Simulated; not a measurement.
Records of electronic-structure calculations.

**Sc2In: unfolded bands**

Symmetry: P6_3/mmc, No. 194, hexagonal system. Conventional cell: a = 5.043 Å, b = 5.043 Å, c = 6.302 Å, α = 90.00°, β = 90.00°, γ = 120.00°. In has 11 Sc at 2.91 to 3.31 Å nearest. Sc has 5 In at 2.91 to 3.15 Å and 6 Sc at 3.31 Å nearest. Sc has 8 Sc at 3.15 to 3.31 Å and 6 In at 3.31 Å nearest. Farther neighbours are not listed.

```
In Sc
1.0
     5.04304    0.00000    0.00000
    -2.52152    4.36740    0.00000
     0.00000    0.00000    6.30227
In Sc
2 4
Direct
  0.66667 0.33333 0.75000
  0.33333 0.66667 0.25000
  0.66667 0.33333 0.25000
  0.33333 0.66667 0.75000
  0.00000 0.00000 0.50000
  0.00000 0.00000 0.00000
```

```
method                                                                                                  : DFT, LDA, plane-wave PAW, default files, scalar-relativistic
program                                                                                                 : unnamed code
settings of one run                                                                                     : cutoff 420 eV, 12×12×6 k-mesh, Fermi-Dirac occupations, smearing width 0.05 eV, photon energies (21.2, 40.8, 1486.7, 8047.8) eV, gaussian fwhm 0.2 eV, lorentzian fwhm at zero 0.2 eV, lorentzian slope 0.03 eV per eV, sample temperature 20 K, light linear, analyser angle 10 deg from the beam (unpolarised) or the polarisation (linear), emission gaussian fwhm 0.8 eV, DOS k mesh 12×12×8, DOS method tetrahedron, spectral half width 0.1 eV, supercell matrix ([1, 0, 0], [0, 1, 0], [0, 0, 2]), paw
cost                                                                                                    : 2 runs, 27 s in all on 4 threads of Intel Xeon Platinum 8488C (Sapphire Rapids), shared host (the runs of this entry)
notes                                                                                                   : Spin–orbit coupling is left out, which matters for the heavy atoms here.
least gap of the main run, on its meshes and path                                                       : under 0.05 eV or none
weight of the stored levels near the edges (6 eV each way at most) held by levels of under half a state : 24 %, in 6.2 levels a point
strongest listed peak within 13 eV of the zero, at 1486.7 eV                                            : 5.5 eV binding, mostly In 5s
strongest listed peak within 13 eV of the zero, at 21.2 eV                                              : 0.8 eV binding, mostly Sc 3d
Sc 3d centre of the filled part                                                                         : -1.68 eV (1.8 states an atom)
```

In Sc2In, 38 % of the unfolded weight of the stored levels near the edges (6 eV each way at most) lies in levels of weight 0.8 or more, which follow one band of the small cell, and 24 % in levels under 0.5; close or degenerate levels can share a band's weight without a visible splitting, and the cell has no clear gap on its mesh. At 21.2 eV the valence spectrum has its highest listed peaks within 10.8 eV at 0.1 eV (Sc 3d) and 0.8 eV (Sc 3d).

[Logs are printed without paths, hosts, clocks, repeated set-up lines and the standing remarks that a program may print on its own settings, such as how far it seeks lower states.]

[Hosts, paths, dates, database ids (printed as entryN), source tags and the programs' standing remarks are cut or masked in the printed files.]

[Maps of the electrostatic potential energy from the program leave out the sawtooth potential of an applied field or a dipole correction, so their vacuum need not be flat; work functions include it.]
